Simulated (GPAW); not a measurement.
BiSI (Pnma), treated twice.

The database entry behind the starting cell differs from later determinations by our own check (about 0.6 % short), so it need not match the best structure at ambient conditions.

Symmetry: Pnma, No. 62, orthorhombic system. The conventional cell has a = 8.460 Å, b = 4.140 Å, c = 10.150 Å, α = 90.00°, β = 90.00°, γ = 90.00°. Nearest to Bi lie 3 S at 2.70 to 2.73 Å and 2 I at 3.00 Å. S has 3 Bi at 2.70 to 2.73 Å nearest. Nearest to I lie 2 Bi at 3.00 Å. Farther neighbours and most contacts between anions are not listed.

```xyz
12
Lattice="8.4600 0.0000 0.0000 0.0000 4.1400 0.0000 0.0000 0.0000 10.1500" Properties=species:S:1:pos:R:3 pbc="T T T"
Bi    1.0998    1.0350    8.8609
Bi    7.3602    3.1050    1.2890
Bi    5.3298    1.0350    6.3640
Bi    3.1302    3.1050    3.7859
S     6.9795    1.0350    9.7440
S     1.4805    3.1050    0.4060
S     2.7495    1.0350    5.4810
S     5.7105    3.1050    4.6690
I     4.0608    1.0350    1.8270
I     4.3992    3.1050    8.3230
I     8.2908    1.0350    3.2480
I     0.1692    3.1050    6.9020
```

The cell and positions come from the Crystallography Open Database and are kept as given unless a step says otherwise. Spin-orbit coupling is left out unless a run names it.

The first (GPAW, G0W0 on LDA, PAW, 2×4×2 mesh, 423 bands, screening to 65 eV, Godby-Needs plasmon pole) moved the gap on the mesh from 1.28 eV to 1.81 eV.

Question: What gap does the second give (GPAW, G0W0 on LDA, PAW, 2×4×2 mesh, 423 bands, screening to 65 eV, multipole)?

1.81 eV, that is −0.001 eV from the first. These two treatments agree here; that need not hold for other pole counts or grids.

These stock PAW sets were not made for GW; the filled d or f shell of I lies in the frozen core, which bears on start and correction.

In the G0W0 run levels were corrected at 2 k points alone, so a gap called «on the mesh» is the least over those, and an edge elsewhere would be missed.

Wall times in the study that this comes from, which may hold more runs than are used here (GPAW, LDA, BiSI, 12 atoms, cutoff 450 eV), all on 8 MPI ranks of Arm Neoverse V1, shared host:

| run | k-mesh | bands | screening cutoff | frequencies | wall time |
| --- | --- | --- | --- | --- | --- |
| SCF | 4×6×4 | – | – | – | 3.2 min |
| states at fixed density | 2×4×2 | 433 | – | – | 11 min |
| G0W0 | 2×4×2 | 423 | 65 eV | plasmon pole | 13 min |
| G0W0 | 2×4×2 | 423 | 65 eV | – | 22 min |

Each time is that of one step. Some steps read the files of earlier runs, which need not all be listed here.

[Paths, hosts, dates, memory and timing lines, banners, echoed tables and standing remarks are left out of the program output.]

[Logs are printed without paths, hosts, clocks, repeated set-up lines and the standing remarks that a program may print on its own settings, such as how far it seeks lower states.]

[Runs of the session that timed out or met a known fault of the program may be left out.]

[Hosts, paths, dates, database ids (printed as entryN), source tags and the programs' standing remarks are cut or masked in the printed files.]
